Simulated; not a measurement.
# K3CO, mode at Γ of 43.5i cm⁻¹, pattern of space group no. 107: energy from the parent against largest atomic shift, fitted and tested on a withheld row

System: K3CO, mode at Γ of 43.5i cm⁻¹, pattern of space group no. 107, 6 K, 2 C and 2 O in the cell. Cell as run: a = 7.238, b = 7.238, c = 7.238 Å, angles 90.0, 60.0, 60.0°, 10 atoms. From the study “What K3CO (Pm-3m) distorts into”.

Method: DFT PBEsol, scalar-relativistic, plane waves, PAW; PAW set soft_1. Settings shared by all rows: cutoff 420 eV, 6×6×6 k-mesh, Gaussian occupations, smearing width 0.02 eV. How so shallow a well moves with the k mesh was not tested. Each path keeps the symmetry of its pattern, so a lower phase may lie along a pattern not tried.

The table, with one value held back:

```csv
largest atomic shift (Å),energy from the parent (meV/atom)
0,0.000
0.04,-0.010
0.08,-0.038
0.14,-0.110
0.22,-0.235
0.32,-0.357
0.45,-0.192
0.6,?
```

Q: Choose a law, fit it, and give the withheld energy from the parent (largest atomic shift = 0.6 Å).

**Law.** Measured from the parent, where it is zero, the energy is expanded in even powers of the amplitude, as for a mode whose two signs are alike. In symbols, E = c2 u² + c4 u⁴ + c6 u⁶, with energy from the parent in meV/atom.

**Fit.** Least squares on 6 rows gives c2 = -6.09723, c4 = 25.5818 and c6 = -0.76244.

```csv
largest atomic shift (Å),computed,fit,computed − fit
0.04,-0.010,-0.0097,-0.0003
0.08,-0.038,-0.0380,0.0000
0.14,-0.110,-0.1097,-0.0003
0.22,-0.235,-0.2353,0.0003
0.32,-0.357,-0.3569,-0.0001
0.45,-0.192,-0.1920,0.0000
```

The quadratic term is negative, so the parent is unstable along this mode; the fit's minimum lies at u = 0.346 Å, 0.365 meV/atom down.

**Prediction.** At largest atomic shift = 0.6 Å the law predicts 1.0848 meV/atom. The computed value is 1.070 meV/atom, 0.0148 below the prediction (1.4 % of it). The row lies beyond the fitted rows, so this is an extrapolation. The miss is 70 times the rms residual of the fit, 0.0002.

So the prediction fails: the law follows the fitted rows but not this one.

Measured cost of this study's runs, whether or not they are used above (PBEsol, spin-polarised, K3CO, cutoff 420 eV), all on 4 threads of Arm Neoverse V1, shared host:

| run | atoms | k-mesh | runs | wall time |
| --- | --- | --- | --- | --- |
| SCF | 5 | 6×6×6 | 1 | 3.7 s |
| SCF | 10 | 6×6×6 | 33 | 5.9 to 42 s each |
| SCF | 10 | 6×6×4 | 1 | 14 s |
| SCF | 10 | 4×4×4 | 1 | 4.6 s |
| cell relaxation | 10 | 6×6×6 | 8 | 12 s to 4.8 min each |
| DFPT phonons and Raman tensors | 10 | 6×6×6 | 1 | 31 min |

[Logs are printed without paths, hosts, clocks, repeated set-up lines and the standing remarks that a program may print on its own settings, such as how far it seeks lower states.]

[Hosts, paths, dates, database ids (printed as entryN), source tags and the programs' standing remarks are cut or masked in the printed files.]
